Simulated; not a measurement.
# Charge state −1 of S_Cl in AcCl3 (P6_3/m)

Wanted: the geometry of S_Cl at charge −1 in AcCl3 (P6_3/m), and the states that it brings. We take a cell of 48 host atoms with 1 Cl taken out and 1 S put in.

Method: plane-wave PAW DFT, PBEsol and r2SCAN; relaxation and single points of a defect supercell at fixed charge in a uniform background.

Report form: the programs' logs are mostly left out.

## Step 1: The starting structure

The cell holds 48 atoms: 12 Ac, 35 Cl and 1 S. Its edges and angles: a = 13.170 Å, b = 13.170 Å, c = 8.994 Å, α = 90.0°, β = 90.0°, γ = 120.0°. It derives from AcCl3 (space group P6_3/m). Nearest the centre at fractional (0.594, 0.492, 0.625): S47 at 0.00 Å, Ac29 at 3.00 Å, Ac27 at 3.01 Å, Ac3 at 3.01 Å, Cl44 at 3.44 Å, Cl20 at 3.44 Å, Cl36 at 3.47 Å, Cl38 at 3.47 Å. The cell carries charge −1.

Structure file:

```xyz
48
Lattice="11.4055 6.5849 0.0000 -11.4055 6.5849 0.0000 0.0000 0.0000 8.9940" Properties=species:S:1:pos:R:3 pbc="T T T"
Ac   -3.8018    2.1950    3.3728
Ac    3.8018    2.1950    3.3728
Ac    0.0000    8.7799    3.3728
Ac   -7.6036    4.3900    1.1243
Ac    0.0000    4.3900    1.1243
Ac    7.6036    4.3900    1.1243
Cl   -5.6104    4.5883    3.3728
Cl    1.9933    4.5883    3.3728
Cl   -1.8085   11.1733    3.3728
Cl   -2.9770    4.0204    1.1243
Cl    4.6267    4.0204    1.1243
Cl    0.8248   10.6054    1.1243
Cl    1.8085    1.9966    1.1243
Cl   -1.9933    8.5816    1.1243
Cl    5.6104    8.5816    1.1243
Cl   -0.8248    2.5645    3.3728
Cl   -4.6267    9.1495    3.3728
Cl    2.9770    9.1495    3.3728
Cl   -8.7721    6.0170    3.3728
Cl   -1.1684    6.0170    3.3728
Cl    6.4352    6.0170    3.3728
Cl   -6.4352    7.1529    1.1243
Cl    1.1684    7.1529    1.1243
Cl    8.7721    7.1529    1.1243
Ac   -3.8018    2.1950    7.8698
Ac    3.8018    2.1950    7.8698
Ac    0.0000    8.7799    7.8698
Ac   -7.6036    4.3900    5.6213
Ac    0.0000    4.3900    5.6213
Ac    7.6036    4.3900    5.6213
Cl   -5.6104    4.5883    7.8698
Cl    1.9933    4.5883    7.8698
Cl   -1.8085   11.1733    7.8698
Cl   -2.9770    4.0204    5.6213
Cl    4.6267    4.0204    5.6213
Cl    0.8248   10.6054    5.6213
Cl    1.8085    1.9966    5.6213
Cl   -1.9933    8.5816    5.6213
Cl    5.6104    8.5816    5.6213
Cl   -0.8248    2.5645    7.8698
Cl   -4.6267    9.1495    7.8698
Cl    2.9770    9.1495    7.8698
Cl   -8.7721    6.0170    7.8698
Cl   -1.1684    6.0170    7.8698
Cl    6.4352    6.0170    7.8698
Cl   -6.4352    7.1529    5.6213
S     1.1684    7.1529    5.6213
Cl    8.7721    7.1529    5.6213
```

Screening for the image-charge correction: ε∞ = (3.43, 3.43, 3.72), ε0 = (7.27, 7.27, 9.66), from a response run on this crystal (DFPT, PBEsol) at that run's own cell.

The cell's shortest repeat is 9.0 Å.

## Step 2: Relaxation, PBEsol

Random displacements of about 0.03 Å break the site symmetry at the start, so that the relaxation can reach a distorted minimum if there is one. Forces are taken at the zone centre alone. The cell holds 1 electron more than the neutral one, with a uniform background that keeps it neutral on the whole.

Contents of qm1.relax/input.yaml:

```yaml
crystal:
  lattice:
    - [11.40546705, 6.58494953, 0.0]
    - [-11.4054671, 6.58494944, 0.0]
    - [0.0, 0.0, 4.49702315]
  atoms:
    - { symbol: Ac, position: [0.0, 0.33333333, 0.75] }
    - { symbol: Ac, position: [0.33333333, 0.0, 0.75] }
    - { symbol: Ac, position: [0.66666667, 0.66666667, 0.75] }
    - { symbol: Ac, position: [0.0, 0.66666667, 0.25] }
    - { symbol: Ac, position: [0.33333333, 0.33333333, 0.25] }
    - { symbol: Ac, position: [0.66666667, 0.0, 0.25] }
    - { symbol: Cl, position: [0.10244526, 0.59434648, 0.75] }
    - { symbol: Cl, position: [0.43577859, 0.26101315, 0.75] }
    - { symbol: Cl, position: [0.76911192, 0.92767981, 0.75] }
    - { symbol: Cl, position: [0.17476544, 0.43577859, 0.25] }
    - { symbol: Cl, position: [0.50809878, 0.10244526, 0.25] }
    - { symbol: Cl, position: [0.84143211, 0.76911192, 0.25] }
    - { symbol: Cl, position: [0.23088808, 0.07232019, 0.25] }
    - { symbol: Cl, position: [0.56422141, 0.73898685, 0.25] }
    - { symbol: Cl, position: [0.89755474, 0.40565352, 0.25] }
    - { symbol: Cl, position: [0.15856789, 0.23088808, 0.75] }
    - { symbol: Cl, position: [0.49190122, 0.89755474, 0.75] }
    - { symbol: Cl, position: [0.82523456, 0.56422141, 0.75] }
    - { symbol: Cl, position: [0.07232019, 0.84143211, 0.75] }
    - { symbol: Cl, position: [0.40565352, 0.50809878, 0.75] }
    - { symbol: Cl, position: [0.73898685, 0.17476544, 0.75] }
    - { symbol: Cl, position: [0.26101315, 0.82523456, 0.25] }
    - { symbol: Cl, position: [0.59434648, 0.49190122, 0.25] }
    - { symbol: Cl, position: [0.92767981, 0.15856789, 0.25] }
  supercell: [1, 1, 2]
  defects: [{ substitution: { at: 46, symbol: S } }]
total_charge: -1
basis:
  ecutwfc: 420
  xc_grid: 2
hamiltonian:
  xc: pbesol
kpoints:
  mp_grid: { grid: [1, 1, 1] }
scf:
  occupations: { method: fixed }
  max_iter: 60
output:
  forces: true
  charged_corrections: { epsilon: [3.43, 3.43, 3.72], static_epsilon: [7.27, 7.27, 9.66] }
relax:
  f_tol: 0.02
  max_steps: 80
  random_displacement: { amplitude: 0.03, seed: 8415 }
checkpoint:
  write: "../qm1.relax.run"
  compress: false
  write_wavefunctions: true
  write_every: 100000
```

Run with:

```bash
dft run input.yaml --threads 4 --pin off --max-ram 7536MiB --backend cpu --events-out ev --progress --plain --runs-dir out
```

It took 75 s on 4 threads of Arm Neoverse V1, shared host; peak memory 2.6 GiB; 4.7 min of CPU time.

The steps of the relaxation:

```tsv
step	energy less that of the first step (eV)	largest force component (eV/Å)
1	0.0000	1.3009
2	-0.3835	0.7493
3	-0.4964	0.1612
4	-0.5192	0.0504
5	-0.5203	0.0072
```

The atoms that moved most (Å, from the sites as typed, ahead of the random displacement, the mean shift of all atoms taken out):

```tsv
atom	dx	dy	dz	length
Ac29	0.025	0.166	0.000	0.168
Ac27	0.033	-0.082	-0.075	0.116
Ac3	0.032	-0.081	0.074	0.115
Cl44	-0.085	-0.030	0.070	0.114
Cl20	-0.085	-0.030	-0.071	0.114
Cl38	-0.081	0.013	0.000	0.082
Cl36	-0.006	0.068	0.000	0.069
S47	-0.054	0.024	-0.001	0.059
```

The largest force component ends at 0.0072 eV/Å, within the tolerance of 0.02 eV/Å. The energy fell by 0.52 eV, counted from the randomly displaced start.

Neighbours of S47 at the end:

```tsv
atom	distance (Å)
Ac29	2.838
Ac3	2.866
Ac27	2.866
Cl38	3.490
Cl36	3.510
Cl20	3.520
Cl44	3.522
Cl18	3.562
Cl42	3.564
Cl8	3.583
Cl32	3.585
```

## Step 3: Levels and charges at this geometry

This run also reports how far each state near the gap is spread.

Contents of qm1.point/input.yaml:

```yaml
crystal:
  checkpoint: "../qm1.relax.run"
  host: checkpoint
total_charge: -1
basis:
  ecutwfc: 420
  xc_grid: 2
hamiltonian:
  xc: pbesol
kpoints:
  mp_grid: { grid: [1, 1, 1] }
scf:
  occupations: { method: fixed }
  max_iter: 60
output:
  forces: true
  eigenvalues: true
  charged_corrections:
    epsilon: [3.43, 3.43, 3.72]
    static_epsilon: [7.27, 7.27, 9.66]
    defect_position: [0.594346, 0.491901, 0.625]
  eigenstates: { localisation: true }
  populations: true
  band_densities: [{ bands: [v1, v1] }, { bands: [c1, c1] }]
  write_density: true
  write_potential: true
  volumetric_format: npy
checkpoint:
  read: "../qm1.relax.run"
  write: "../qm1.point.run"
  compress: false
  write_wavefunctions: false
  write_every: 100000
```

It took 14 s on 4 threads; peak memory 2.5 GiB; 51 s of CPU time.

From eigenstates.tsv, first k-point; energies on the run's zero. The participation number counts the atoms that a state is spread over, of 48; bands count from 0.

```tsv
spin	band	energy (eV)	occupation	participation	largest share on	share
both	246	4.754	2.00	34.4	Cl23	0.06
both	247	4.791	2.00	19.2	Cl14	0.15
both	248	4.814	2.00	28.4	Cl12	0.09
both	249	5.969	2.00	2.2	S47	0.66
both	250	6.054	2.00	2.0	S47	0.69
both	251	6.386	2.00	1.8	S47	0.75
both	252	9.797	0.00	38.8	Ac1	0.05
both	253	10.376	0.00	25.1	Ac1	0.08
both	254	10.393	0.00	25.7	Ac2	0.08
both	255	10.401	0.00	26.9	Ac2	0.07
both	256	10.453	0.00	24.8	Ac1	0.07
```

Under PBEsol at the zone centre alone, the highest filled state is spread over 2 of 48 atoms, and the lowest empty one, 3.41 eV above it, is spread over 39 of 48 atoms.

Löwdin populations of the atoms near the centre, and their excess over far atoms of the same element, which can also hold differences between inequivalent host sites (the log counts sites from 0):

```tsv
atom	distance from the centre (Å)	electrons	excess
S47	0.06	6.217	-
Ac29	2.84	20.655	0.048
Ac27	2.90	20.649	0.043
Ac3	2.90	20.650	0.043
Cl36	3.54	7.132	0.002
Cl18	3.55	7.110	-0.020
Cl42	3.55	7.110	-0.020
Cl20	3.55	7.115	-0.014
```

Smooth density of the highest filled band in the ab plane at fractional z = 0.625, through the centre, with atoms of Ac and Cl and S within 0.45 Å of it.

Ten steps, logarithmic in the rise over the least value, from '0' (0.00 Å⁻³) to '9' (0.57 Å⁻³), each cell a mean:
```
0000000000000000000000000000000000000
0000000000000000000000000000000000000
0000000000000000000000110000000000000
0000000000000000000012210000000000000
0000000000000000000234310000000000000
0000000000000000001233110000000000000
0000000000000000000123310000000000000
0000000000000000001232001100000000000
0000000000000000000012332100000000000
0000000000000000001346653111100000000
0000000000000000024678854543100000000
0000000000000000246899678753100000000
0000000000000001356776998642000000000
0000000000000002344357876420000000000
0000000000001100100245542100000000000
0000000000012112111222210000000000000
0000000001122011000000000000000000000
0000000011110000000000000000000000000
0000000000000000000000000000000000000
0000000000000000000000000000000000000
0000000000000000000000000000000000000
0000000000000000000000000000000000000
0000000000000000000000000000000000000
0000000000000000000000000000000000000
```
Columns run along a (13.2 Å), rows up along b (13.2 Å). Atoms in or near the plane, at fractional coordinates: Ac at (0.00, 0.67), Ac at (0.35, 0.35), Ac at (0.67, 0.00), Cl at (0.18, 0.44), Cl at (0.51, 0.10), Cl at (0.85, 0.77), Cl at (0.24, 0.08), Cl at (0.56, 0.74), Cl at (0.90, 0.40), Cl at (0.26, 0.83), S at (0.59, 0.50), Cl at (0.93, 0.16).

Smooth density of the lowest empty band in the ab plane at fractional z = 0.625, through the centre, with atoms of Ac and Cl and S within 0.45 Å of it.

Ten even steps from '0' (0.00 × 1e-2 Å⁻³) to '9' (1.38 × 1e-2 Å⁻³), each cell a mean:
```
0000000001233210001356415159853100000
0000000000011111113577301377431000000
0011110000000011123443101233210000000
1233210022011100112210000011100001001
3565310002221000001000000000000011012
6874211112210000000100100000000000012
2311222111000000001100000110000000001
5624432100000000001100011210000001036
1366421000000000000000011100000235316
1443210000000000000000000000012479512
1221100000000111100000000000123576311
0000000111112232200001000000112343100
0000000222234663100001111000011221000
0111001001356631000123210000011231120
2320022001223021012221100000011220001
5420000011036313443210000000001100024
4210000112103369742100000000000001234
1100001222101476421000000000000000111
0000011122112332211000000011111000000
0000001111000011111122111223210002100
0000001110000000001232123455310001221
0000012320210010000000134664110013320
0000013310001220012001111230022222100
0000011100123320000012158462553210000
```
Columns run along a (13.2 Å), rows up along b (13.2 Å). Atoms in or near the plane, at fractional coordinates: Ac at (0.00, 0.67), Ac at (0.35, 0.35), Ac at (0.67, 0.00), Cl at (0.18, 0.44), Cl at (0.51, 0.10), Cl at (0.85, 0.77), Cl at (0.24, 0.08), Cl at (0.56, 0.74), Cl at (0.90, 0.40), Cl at (0.26, 0.83), S at (0.59, 0.50), Cl at (0.93, 0.16).

Valence density in the ab plane at fractional z = 0.625, through the centre, with atoms of Ac and Cl and S within 0.45 Å of it. It is the smooth field of the valence electrons, not physical close to the nuclei.

Ten steps, logarithmic in the rise over the least value, from '0' (0 e/Å³) to '9' (15 e/Å³), each cell a mean:
```
1111222222221222222223588863221111111
1111122222233222111223555432111111111
1111112234554322111222332221112222222
2111122355454321111223333221223444321
1222223454543211112345543222235555422
3433223454432111123554543222355354322
7754322332221111234545532222355543345
9864222221111111234444322222333322469
8642211111111111222222222222222223588
5322111111111111122222333322211223456
2211112222221111112234444322111122333
2211223443222111222344344322111222333
2222345554321222223444443221112234443
2223453453223444333444332211122454554
2223455432347886432332221111223554543
0223333223579985322221111111223454422
1222222223578753221111111111222332222
2222111223455422111111111111122222233
3221111222222221112222221111111223454
4221111222332221223444321211112245445
3211112345543222345555322122222355454
2111123554543222454454323343323345432
1111234545532223455543346775422233221
1111234544320122333323479985322222111
```
Columns run along a (13.2 Å), rows up along b (13.2 Å). Atoms in or near the plane, at fractional coordinates: Ac at (0.00, 0.67), Ac at (0.35, 0.35), Ac at (0.67, 0.00), Cl at (0.18, 0.44), Cl at (0.51, 0.10), Cl at (0.85, 0.77), Cl at (0.24, 0.08), Cl at (0.56, 0.74), Cl at (0.90, 0.40), Cl at (0.26, 0.83), S at (0.59, 0.50), Cl at (0.93, 0.16).

## Step 4: Single point on the relaxed structure, r2SCAN

r2SCAN on the same structure is run to see how far the result rests on the functional, though not on the errors that semilocal functionals share.

Contents of qm1.r2scan/input.yaml:

```yaml
crystal:
  checkpoint: "../qm1.relax.run"
  host: checkpoint
total_charge: -1
basis:
  ecutwfc: 500
  xc_grid: 2
hamiltonian:
  xc: r2scan
kpoints:
  mp_grid: { grid: [1, 1, 1] }
scf:
  occupations: { method: fermi_dirac, width: 0.01 }
  max_iter: 60
output:
  forces: true
  eigenvalues: true
  charged_corrections:
    epsilon: [3.43, 3.43, 3.72]
    static_epsilon: [7.27, 7.27, 9.66]
    defect_position: [0.594346, 0.491901, 0.625]
checkpoint:
  write: "../qm1.r2scan.run"
  compress: false
  write_wavefunctions: false
  write_every: 100000
```

Wall time 47 s (4 threads); peak memory 3.5 GiB; 2.9 min of CPU time.

Under r2SCAN at the zone centre alone the largest force component on this structure is 0.19 eV/Å, so it isn't at rest in these settings. Filled and empty levels lie 3.91 eV apart, against 3.41 eV under PBEsol at the same k-points.

## Step 5: One more run at this charge

The same structure is run with another model, to see what that does to the forces and levels; the change is named below.

Contents of qm1.try0/input.yaml:

```yaml
crystal:
  lattice:
    - [11.40546705, 6.58494953, 0.0]
    - [-11.4054671, 6.58494944, 0.0]
    - [0.0, 0.0, 8.99404629]
  atoms:
    - { symbol: Ac, position: [0.00143621, 0.33344123, 0.37566543] }
    - { symbol: Ac, position: [0.33346839, 0.00112796, 0.37527876] }
    - { symbol: Ac, position: [0.66207306, 0.65932245, 0.38327689] }
[... 4 atom lines left out ...]
    - { symbol: Cl, position: [0.43568746, 0.25961216, 0.36956837] }
[... 9 atom lines left out ...]
    - { symbol: Cl, position: [0.82834973, 0.56310301, 0.37388486] }
[... 1 atom line left out ...]
    - { symbol: Cl, position: [0.39985678, 0.50982007, 0.36722731] }
[... 6 atom lines left out ...]
    - { symbol: Ac, position: [0.66202161, 0.6592363, 0.86675831] }
[... 1 atom line left out ...]
    - { symbol: Ac, position: [0.34718001, 0.34506087, 0.62508066] }
[... 2 atom lines left out ...]
    - { symbol: Cl, position: [0.43565109, 0.25958259, 0.88061793] }
[... 3 atom lines left out ...]
    - { symbol: Cl, position: [0.84652464, 0.77481851, 0.62508918] }
[... 1 atom line left out ...]
    - { symbol: Cl, position: [0.56181454, 0.74374203, 0.62506557] }
[... 3 atom lines left out ...]
    - { symbol: Cl, position: [0.82836578, 0.56310535, 0.87627177] }
[... 1 atom line left out ...]
    - { symbol: Cl, position: [0.3998202, 0.50983809, 0.88287785] }
[... 2 atom lines left out ...]
    - { symbol: S, position: [0.59394458, 0.49630293, 0.62495227] }
    - { symbol: Cl, position: [0.92875186, 0.15863049, 0.6250871] }
  host:
    repeats: [1, 1, 2]
    atoms:
      - { symbol: Ac, position: [0.0, 0.33333333, 0.75] }
      - { symbol: Ac, position: [0.33333333, 0.0, 0.75] }
      # ... 22 more atoms of the perfect host
total_charge: -1
basis:
  ecutwfc: 420
  xc_grid: 2
  ecutrho_ratio: 6
hamiltonian:
  xc: pbesol
  hubbard: { sites: [{ species: Ac, l: f, u_eff: 3.0 }], double_counting: fll }
kpoints:
  mp_grid: { grid: [1, 1, 1] }
scf:
  occupations: { method: fixed }
  convergence: { dr2_threshold: 1.0e-11 }
  max_iter: 60
output:
  forces: true
  eigenvalues: true
  charged_corrections:
    epsilon: [3.43, 3.43, 3.72]
    static_epsilon: [7.27, 7.27, 9.66]
    defect_position: [0.594346, 0.491901, 0.625]
```

Elapsed: 32 s, on 4 threads; peak memory 3.1 GiB.

The change under test: scf.convergence.dr2_threshold = 1e-11, hamiltonian.hubbard and basis.ecutrho_ratio = 6. Keys that steer the run, such as step limits, occupations and the start, can differ too, as the input shows.

With another functional, other potentials or another cell content the total energies don't compare. The largest force component is 0.176 eV/Å, against 0.007 at the end of the first run.

From the caveats of place-levels on the PBEsol run of this state at the zone centre alone, each cut to its opening words:

- charge −1: its only k-point is the zone centre, where a defect's energies can be off by tenths of an eV or more
- charge −1: its displacements don't fall off away from the defect: farther atoms stand 0.02 Å off the host's places

## Step 6: Summary of results

```yaml
charge: −1
total_moment: none, the run has no spin polarisation
energy_gained_in_the_first_finished_relaxation_of_this_state_as_set_up: 0.52 eV, from the randomly displaced start
largest_displacement_from_the_ideal_sites_pbesol: 0.17 Å
neighbours_of_s47_pbesol: Ac 2.84, Ac 2.87, Ac 2.87, Cl 3.49, Cl 3.51, Cl 3.52, Cl 3.52, Cl 3.56, Cl 3.56 Å
correction_by_place_levels_image_charge_and_alignment_pbesol: 0.18 eV
move_of_s47_off_its_site: 0.06 Å
highest_filled_state_at_the_first_k_point: spread over 2 of 48 atoms
lowest_empty_state_at_the_first_k_point: 3.41 eV above it, spread over 39 of 48 atoms
```

What this shows: At charge −1 the cell relaxes by 0.52 eV from its start (a figure that depends in part on that start) in its first finished relaxation; after the last one (PBEsol) atoms stand up to 0.17 Å from the ideal sites; at the first k-point the highest filled state is spread over 2 of 48 atoms and the lowest empty one lies 3.41 eV above it. place-levels (PBEsol) holds charge −1 at 0 μB, and puts (0/−1) at 1.56 eV above the valence top, with a gap of 4.94 eV. The energy fell by 0.520 eV from the randomly displaced start; against the sites as typed, Ac29 ends farthest off, by 0.17 Å, once the mean shift is taken out. Against a neutral run at the same places, place-levels reads the difference in charge as narrow (1.51 Å where it is widest against the cell, wide from 1.98 Å); the carrier so read can be that of either run. What this leaves open: sampling at the zone centre alone can move energies of charged and open-shell states by tenths of an eV or more in cells of this size; the images are only 9.0 Å apart; PBEsol makes the gap too small and tends to spread out bound carriers; spin–orbit coupling, which can matter with heavy atoms, is left out.

[Logs are printed without paths, hosts, clocks, repeated set-up lines and the standing remarks that a program may print on its own settings, such as how far it seeks lower states.]

[Hosts, paths, dates, database ids (printed as entryN), source tags and the programs' standing remarks are cut or masked in the printed files.]

[A defect's name tells the site on which it was built; relaxed atoms can leave that site.]

[For some hosts the program warned that the k-mesh of the response run may be too coarse for force constants and the static dielectric constant; such warnings are not shown here.]
